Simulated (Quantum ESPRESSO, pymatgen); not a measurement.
# How much do settings move the PBE cell of MnO?

A determination of MnO (doi:10.2183/pjab.55.43, 1979; from the Crystallography Open Database) has the symmetry Fm-3m by its coordinates and, in the standard setting, a = 4.4460 Å; the temperature isn't stated. Of 5 other database entries left by a screen for date, conditions and known doubts (one for each paper, copies merged, outliers from papers on other subjects dropped), 5 agree within 0.3 % on the edges; their volumes differ by -0.3 to 0.0 %. The database also has entries of this formula in P6_3mc, which weren't examined. The runs start from another database entry of the same phase, not among these (a = 4.4510 Å). The calculations give a static lattice, without the thermal and zero-point expansion that the measured cell holds, so a cell somewhat smaller than measured can be the better one. Measured, MnO is antiferromagnetic below 118 K (arxiv:cond-mat/0308188), and the spin runs start from parallel moments. Before PBE is judged against this, how far do numerical settings move its result?

Program: Quantum ESPRESSO 7.5. Level of theory: plane-wave DFT, scalar-relativistic, without spin-orbit coupling; levels PBE, program as each step says. Results are calculated unless marked as measured.

**1. Set-up**

It takes space group Fm-3m (No. 225, cubic). Conventional cell: a = 4.451 Å, b = 4.451 Å, c = 4.451 Å, α = 90.00°, β = 90.00°, γ = 90.00°. Mn has 6 O at 2.23 Å nearest. Nearest to O lie 6 Mn at 2.23 Å. Farther neighbours and most contacts between anions are not listed.

**2. PBE, the base run (Quantum ESPRESSO, GBRV 1.5 ultrasoft)**

The work starts with PBE at the base settings of this series. The cutoff is 544 eV.

Contents of pw.in:

```
&control
  calculation = 'vc-relax'
  pseudo_dir = './'
  outdir = './tmp'
  disk_io = 'none'
  tstress = .true.
  tprnfor = .true.
  forc_conv_thr = 3.89e-04
  etot_conv_thr = 1.0e-4
  nstep = 60
/
&system
  ibrav = 0
  nat = 2
  ntyp = 2
  ecutwfc = 40
  ecutrho = 240
  occupations = 'smearing'
  smearing = 'fd'
  degauss = 0.00367
  nspin = 2
  starting_magnetization(1) = 0.60
/
&electrons
  conv_thr = 1.0e-08
  mixing_beta = 0.4
  electron_maxstep = 120
/
&ions
/
&cell
  press_conv_thr = 0.15
/
ATOMIC_SPECIES
  Mn 54.938 mn_pbe_v1.5.uspp.F.UPF
  O 15.999 o_pbe_v1.2.uspp.F.UPF
CELL_PARAMETERS angstrom
  0.00000000 2.22550000 2.22550000
  2.22550000 0.00000000 2.22550000
  2.22550000 2.22550000 0.00000000
ATOMIC_POSITIONS crystal
  Mn 0.00000000 0.00000000 0.00000000
  O 0.50000000 0.50000000 0.50000000
K_POINTS automatic
  10 10 10 0 0 0
```

Command:

```sh
> OMP_NUM_THREADS=1 mpirun -n 4 pw.x -nk 4 -in pw.in > pw.x.log
```

Log:

```text
Program PWSCF v.7.5 starts

     This program is part of the open-source Quantum ESPRESSO suite
     for quantum simulation of materials; please cite
         "P. Giannozzi et al., J. Phys.:Condens. Matter 21 395502 (2009);
         "P. Giannozzi et al., J. Phys.:Condens. Matter 29 465901 (2017);
         "P. Giannozzi et al., J. Chem. Phys. 152 154105 (2020);
          URL
     in publications or presentations arising from this work. More details at

     Parallel version (MPI & OpenMP), running on       4 processor cores
     Number of MPI processes:                 4
     Threads/MPI process:                     1

     MPI processes distributed on     1 nodes
     23754 MiB available memory on the printing compute node when the environment starts

     Current dimensions of program PWSCF are:
     Max number of different atomic species (ntypx) = 10
     Max number of k-points (npk) =  40000
     Max angular momentum in pseudopotentials (lmaxx) =  4
     Message from routine setup:
     using ibrav=0 with symmetry is DISCOURAGED, use correct ibrav instead

     K-points division:     npool     =       4
     Subspace diagonalization in iterative solution of the eigenvalue problem:
     a serial algorithm will be used

     G-vector sticks info
     --------------------
     sticks:   dense  smooth     PW     G-vecs:    dense   smooth      PW
     Sum         583     379    121                 9377     5029     941

     Using Slab Decomposition

     bravais-lattice index     =            0
     lattice parameter (alat)  =       5.9476  a.u.
     unit-cell volume          =     148.7680 (a.u.)^3
     number of atoms/cell      =            2
     number of atomic types    =            2
     number of electrons       =        21.00
     number of Kohn-Sham states=           15
     kinetic-energy cutoff     =      40.0000  Ry
     charge density cutoff     =     240.0000  Ry
     scf convergence threshold =      1.0E-08
     mixing beta               =       0.4000
     number of iterations used =            8  plain     mixing
     energy convergence thresh.=      1.0E-04
     force convergence thresh. =      3.9E-04
     press convergence thresh. =      1.5E-01
     Exchange-correlation= SLA  PW   PBE  PBE
                           (   1   4   3   4   0   0   0)
     nstep                     =           60

     celldm(1)=   5.947596  celldm(2)=   0.000000  celldm(3)=   0.000000
     celldm(4)=   0.000000  celldm(5)=   0.000000  celldm(6)=   0.000000

     crystal axes: (cart. coord. in units of alat)
               a(1) = (   0.000000   0.707107   0.707107 )
               a(2) = (   0.707107   0.000000   0.707107 )
               a(3) = (   0.707107   0.707107   0.000000 )

     reciprocal axes: (cart. coord. in units 2 pi/alat)
               b(1) = ( -0.707107  0.707107  0.707107 )
               b(2) = (  0.707107 -0.707107  0.707107 )
               b(3) = (  0.707107  0.707107 -0.707107 )

     PseudoPot. # 1 for Mn read from file:
     ./mn_pbe_v1.5.uspp.F.UPF
     Pseudo is Ultrasoft + core correction, Zval = 15.0
     Generated by new atomic code, or converted to UPF format
     Using radial grid of  859 points,  6 beta functions with:
                l(1) =   0
                l(2) =   0
                l(3) =   1
                l(4) =   1
                l(5) =   2
                l(6) =   2
     Q(r) pseudized with  8 coefficients,  rinner =    0.950   0.950   0.950
                                                       0.950   0.950

     PseudoPot. # 2 for O  read from file:
     ./o_pbe_v1.2.uspp.F.UPF
     Pseudo is Ultrasoft + core correction, Zval =  6.0
     Generated by new atomic code, or converted to UPF format
     Using radial grid of  737 points,  5 beta functions with:
                l(1) =   0
                l(2) =   0
                l(3) =   1
                l(4) =   1
[...]
Q(r) pseudized with  8 coefficients,  rinner =    0.900   0.900   0.900
                                                       0.900   0.900

     atomic species   valence    mass     pseudopotential
     Mn               15.00    54.93800     Mn( 1.00)
     O                 6.00    15.99900     O ( 1.00)

     Starting magnetic structure
     atomic species   magnetization
     Mn              0.600
     O               0.000

     48 Sym. Ops., with inversion, found

   Cartesian axes

     site n.     atom                  positions (alat units)
         1        Mn     tau(   1) = (   0.0000000   0.0000000   0.0000000  )
         2        O      tau(   2) = (   0.7071068   0.7071068   0.7071068  )

     number of k points=    47  Fermi-Dirac smearing, width (Ry)=  0.0037
     [... k-point list left out ...]

     Dense  grid:     9377 G-vectors     FFT dimensions: (  30,  30,  30)

     Smooth grid:     5029 G-vectors     FFT dimensions: (  24,  24,  24)

     Estimated max dynamical RAM per process >      26.16 MB

     Estimated total dynamical RAM >      90.92 MB

     Check: negative core charge=   -0.000036
     Generating pointlists ...
     new r_m :   0.2917 (alat units)  1.7348 (a.u.) for type    1
     new r_m :   0.2917 (alat units)  1.7348 (a.u.) for type    2

[...]
Generated by new atomic code, or converted to UPF format
     Using radial grid of  859 points,  6 beta functions with:
[...]
Q(r) pseudized with  8 coefficients,  rinner =    0.950   0.950   0.950
                                                       0.950   0.950

     PseudoPot. # 2 for O  read from file:
     ./o_pbe_v1.2.uspp.F.UPF
     Pseudo is Ultrasoft + core correction, Zval =  6.0
     Generated by new atomic code, or converted to UPF format
     Using radial grid of  737 points,  5 beta functions with:
                l(1) =   0
                l(2) =   0
                l(3) =   1
                l(4) =   1
                l(5) =   2
     Q(r) pseudized with  8 coefficients,  rinner =    0.900   0.900   0.900
                                                       0.900   0.900

     atomic species   valence    mass     pseudopotential
     Mn               15.00    54.93800     Mn( 1.00)
     O                 6.00    15.99900     O ( 1.00)

     Starting magnetic structure
     atomic species   magnetization
     Mn              0.323
     O               0.040

     48 Sym. Ops., with inversion, found

   Cartesian axes

     site n.     atom                  positions (alat units)
         1        Mn     tau(   1) = (   0.0000000   0.0000000   0.0000000  )
         2        O      tau(   2) = (   0.7071068   0.7071068   0.7071068  )

     number of k points=    47  Fermi-Dirac smearing, width (Ry)=  0.0037
     [... k-point list left out ...]

     Dense  grid:     9377 G-vectors     FFT dimensions: (  30,  30,  30)

     Smooth grid:     5029 G-vectors     FFT dimensions: (  24,  24,  24)

     Estimated max dynamical RAM per process >      26.31 MB

     Estimated total dynamical RAM >      91.49 MB

     Check: negative core charge=   -0.000036
     Generating pointlists ...

     Initial potential from superposition of free atoms

     starting charge      20.4999, renormalised to      21.0000
     Starting wfcs are   17 randomized atomic wfcs

[...]
per-process dynamical memory:    28.4 Mb

     Self-consistent Calculation

[...]
total energy              =    -243.54119018 Ry
[...]
iteration #  6     ecut=    40.00 Ry     beta= 0.40
     Davidson diagonalization with overlap
     ethr =  2.39E-06,  avg # of iterations =  2.3

[...]
total cpu time spent up to now is        6.5 secs

     total energy              =    -243.54128790 Ry
     estimated scf accuracy    <       0.00001191 Ry

     total magnetization       =     4.80 Bohr mag/cell
     absolute magnetization    =     4.80 Bohr mag/cell

     iteration #  7     ecut=    40.00 Ry     beta= 0.40
     Davidson diagonalization with overlap
     ethr =  5.67E-08,  avg # of iterations =  2.1

[...]
total cpu time spent up to now is        6.8 secs

     total energy              =    -243.54129340 Ry
     estimated scf accuracy    <       0.00000185 Ry

     total magnetization       =     4.80 Bohr mag/cell
     absolute magnetization    =     4.80 Bohr mag/cell

     iteration #  8     ecut=    40.00 Ry     beta= 0.40
     Davidson diagonalization with overlap
     ethr =  8.82E-09,  avg # of iterations =  2.4

     negative rho (up, down):  0.000E+00 6.033E-04

     total cpu time spent up to now is        7.1 secs

     total energy              =    -243.54129476 Ry
     estimated scf accuracy    <       0.00000041 Ry

     total magnetization       =     4.80 Bohr mag/cell
     absolute magnetization    =     4.80 Bohr mag/cell

     iteration #  9     ecut=    40.00 Ry     beta= 0.40
     Davidson diagonalization with overlap
     ethr =  1.96E-09,  avg # of iterations =  2.1

     negative rho (up, down):  0.000E+00 6.031E-04

     total cpu time spent up to now is        7.4 secs

     total energy              =    -243.54129488 Ry
     estimated scf accuracy    <       0.00000008 Ry

     total magnetization       =     4.80 Bohr mag/cell
     absolute magnetization    =     4.80 Bohr mag/cell

     iteration # 10     ecut=    40.00 Ry     beta= 0.40
     Davidson diagonalization with overlap
     ethr =  3.58E-10,  avg # of iterations =  2.0

     negative rho (up, down):  0.000E+00 6.031E-04

     Magnetic moment per site  (integrated on atomic sphere of radius R)
     atom   1 (R=0.292)  charge= 12.6046  magn=  4.0757
     atom   2 (R=0.292)  charge=  5.9419  magn=  0.2373

     total cpu time spent up to now is        7.7 secs

     End of self-consistent calculation
     [... eigenvalues left out ...]
     the Fermi energy is    13.2698 ev

!    total energy              =    -243.54129491 Ry
     estimated scf accuracy    <          6.5E-09 Ry
     smearing contrib. (-TS)   =      -0.00049045 Ry
     internal energy E=F+TS    =    -243.54080446 Ry

     The total energy is F=E-TS. E is the sum of the following terms:
     one-electron contribution =    -109.73853404 Ry
     hartree contribution      =      65.90975504 Ry
     xc contribution           =     -34.12260586 Ry
     ewald contribution        =    -165.58941960 Ry

     total magnetization       =     4.80 Bohr mag/cell
     absolute magnetization    =     4.80 Bohr mag/cell

     convergence has been achieved in  10 iterations

     negative rho (up, down):  0.000E+00 6.031E-04

     Forces acting on atoms (cartesian axes, Ry/au):

     atom    1 type  1   force =    -0.00000000    0.00000000    0.00000000
     atom    2 type  2   force =    -0.00000000    0.00000000   -0.00000000

     Total force =     0.000000     Total SCF correction =     0.000000

     Computing stress (Cartesian axis) and pressure

     negative rho (up, down):  0.000E+00 6.031E-04
          total   stress  (Ry/bohr**3)                   (kbar)     P=        1.28
   0.00000873  -0.00000000  -0.00000000            1.28       -0.00       -0.00
  -0.00000000   0.00000873  -0.00000000           -0.00        1.28       -0.00
  -0.00000000  -0.00000000   0.00000873           -0.00       -0.00        1.28

     Message from routine punch:
     Nothing written, as per user request (disk_io='none')

     [... timings left out ...]
=------------------------------------------------------------------------------=
   JOB DONE.
=------------------------------------------------------------------------------=
```

The job ended after 8.5 s (4 MPI ranks of Arm Neoverse V2, shared host; peak memory 0.25 GiB; 34 s of CPU time).

Little changed from the start: no atom moved by 0.005 Å and no cell edge by 0.1 %.

Quantum ESPRESSO ends a cell relaxation with one calculation on a basis chosen anew, whose energy isn't comparable with those of the walk. The program keeps the symmetry of the start, so no distortion to lower symmetry was tested.

Conventional cell: a = 4.4510 Å (+0.11 %); volume 11.023 Å³ an atom; total moment 4.80 μB a primitive cell.

PBE: volume error +0.3 %. Part of it may come from the ferromagnetic order that the start imposes.

**3. PBE, k-mesh 5×5×5**

This run takes the base input with another k-mesh, to see whether the cell has converged in Brillouin-zone sampling.

Changes to pw.in since step 2:

```diff
@@ -44,2 +44,2 @@
 K_POINTS automatic
-  10 10 10 0 0 0
+  5 5 5 0 0 0
```

Log:

```text
[banner, memory and clock lines left out]
Program PWSCF v.7.5 starts

          URL

     Message from routine setup:
     using ibrav=0 with symmetry is DISCOURAGED, use correct ibrav instead

     G-vector sticks info

     bravais-lattice index     =            0
     lattice parameter (alat)  =       5.9476  a.u.
     unit-cell volume          =     148.7680 (a.u.)^3
     number of atoms/cell      =            2
[...]
Computing stress (Cartesian axis) and pressure

     negative rho (up, down):  0.000E+00 6.460E-04
          total   stress  (Ry/bohr**3)                   (kbar)     P=        0.07
[...]
-0.00000000   0.00000044  -0.00000000           -0.00        0.07       -0.00
   0.00000000  -0.00000000   0.00000044            0.00       -0.00        0.07

     Message from routine punch:
     Nothing written, as per user request (disk_io='none')

     [... timings left out ...]
[key lines of the parts left out:]
!    total energy              =    -243.54106572 Ry
total magnetization       =     4.90 Bohr mag/cell
the Fermi energy is    13.0485 ev
convergence has been achieved in  13 iterations
```

Run time: 6 s. Hardware: 4 MPI ranks; peak memory 0.24 GiB.

Conventional cell: a = 4.4713 Å (+0.57 %); volume 11.174 Å³ an atom; total moment 4.90 μB a primitive cell.

PBE, k-mesh 5×5×5: volume error +1.7 %, against +0.3 % for PBE; the edges move by 0.46 % at most.

**4. PBE, k-mesh 8×8×8**

This run takes the base input with another k-mesh, to see whether the cell has converged in Brillouin-zone sampling.

Changes to pw.in since step 3:

```diff
@@ -44,2 +44,2 @@
 K_POINTS automatic
-  5 5 5 0 0 0
+  8 8 8 0 0 0
```

Log:

```text
[banner, memory and clock lines left out]
Program PWSCF v.7.5 starts

          URL

     Message from routine setup:
     using ibrav=0 with symmetry is DISCOURAGED, use correct ibrav instead

     G-vector sticks info

     bravais-lattice index     =            0
     lattice parameter (alat)  =       5.9476  a.u.
     unit-cell volume          =     148.7680 (a.u.)^3
     number of atoms/cell      =            2
[...]
Computing stress (Cartesian axis) and pressure

     negative rho (up, down):  0.000E+00 6.076E-04
          total   stress  (Ry/bohr**3)                   (kbar)     P=       -0.06
[...]
-0.00000000  -0.00000043  -0.00000000           -0.00       -0.06       -0.00
   0.00000000  -0.00000000  -0.00000043            0.00       -0.00       -0.06

     Message from routine punch:
     Nothing written, as per user request (disk_io='none')

     [... timings left out ...]
[key lines of the parts left out:]
!    total energy              =    -243.54134096 Ry
total magnetization       =     4.81 Bohr mag/cell
the Fermi energy is    13.2281 ev
convergence has been achieved in  13 iterations
```

Run time: 12 s. Hardware: 4 MPI ranks; peak memory 0.25 GiB.

Conventional cell: a = 4.4535 Å (+0.17 %); volume 11.042 Å³ an atom; total moment 4.81 μB a primitive cell.

PBE, k-mesh 8×8×8: volume error +0.5 %, against +0.3 % for PBE; the edges move by 0.06 % at most.

**5. PBE, cutoff 408 eV**

This run takes the base input with another plane-wave cutoff, for wavefunctions and density alike. Stress converges more slowly with the basis than energy does, so cells feel a low cutoff first.

Changes to pw.in since step 4:

```diff
@@ -15,4 +15,4 @@
   ntyp = 2
-  ecutwfc = 40
-  ecutrho = 240
+  ecutwfc = 30
+  ecutrho = 180
   occupations = 'smearing'
@@ -44,2 +44,2 @@
 K_POINTS automatic
-  8 8 8 0 0 0
+  10 10 10 0 0 0
```

Log:

```text
[banner, memory and clock lines left out]
Program PWSCF v.7.5 starts

          URL

     Message from routine setup:
     using ibrav=0 with symmetry is DISCOURAGED, use correct ibrav instead

     G-vector sticks info

     bravais-lattice index     =            0
     lattice parameter (alat)  =       5.9476  a.u.
     unit-cell volume          =     148.7680 (a.u.)^3
     number of atoms/cell      =            2
[...]
Computing stress (Cartesian axis) and pressure

     negative rho (up, down):  0.000E+00 7.583E-04
          total   stress  (Ry/bohr**3)                   (kbar)     P=     -168.23
[...]
0.00000000  -0.00114362   0.00000000            0.00     -168.23        0.00
   0.00000000   0.00000000  -0.00114362            0.00        0.00     -168.23

     Message from routine punch:
     Nothing written, as per user request (disk_io='none')

     [... timings left out ...]
[key lines of the parts left out:]
!    total energy              =    -243.50684258 Ry
total magnetization       =     4.45 Bohr mag/cell
the Fermi energy is    15.3130 ev
convergence has been achieved in  12 iterations
```

It took 16 s on 4 MPI ranks; peak memory 0.22 GiB.

Conventional cell: a = 4.2985 Å (-3.32 %); volume 9.928 Å³ an atom; total moment 4.45 μB a primitive cell.

The last calculation, on a fresh basis, leaves -16.82 GPa. So large a residue means that the walk and the final basis disagree, and the cell can't be trusted at this setting.

PBE, cutoff 408 eV: volume error -9.6 %, against +0.3 % for PBE; the edges move by 3.43 % at most. The moment changes too, from 4.80 to 4.45 μB, and moment and volume are coupled.

It is left out of the comparison.

(Part 1 of 2 ends here.)

[Logs are printed without paths, hosts, clocks, repeated set-up lines and the standing remarks that a program may print on its own settings, such as how far it seeks lower states.]

[Hosts, paths, dates, database ids (printed as entryN), source tags and the programs' standing remarks are cut or masked in the printed files.]

[Quantum ESPRESSO's closing line is left out.]
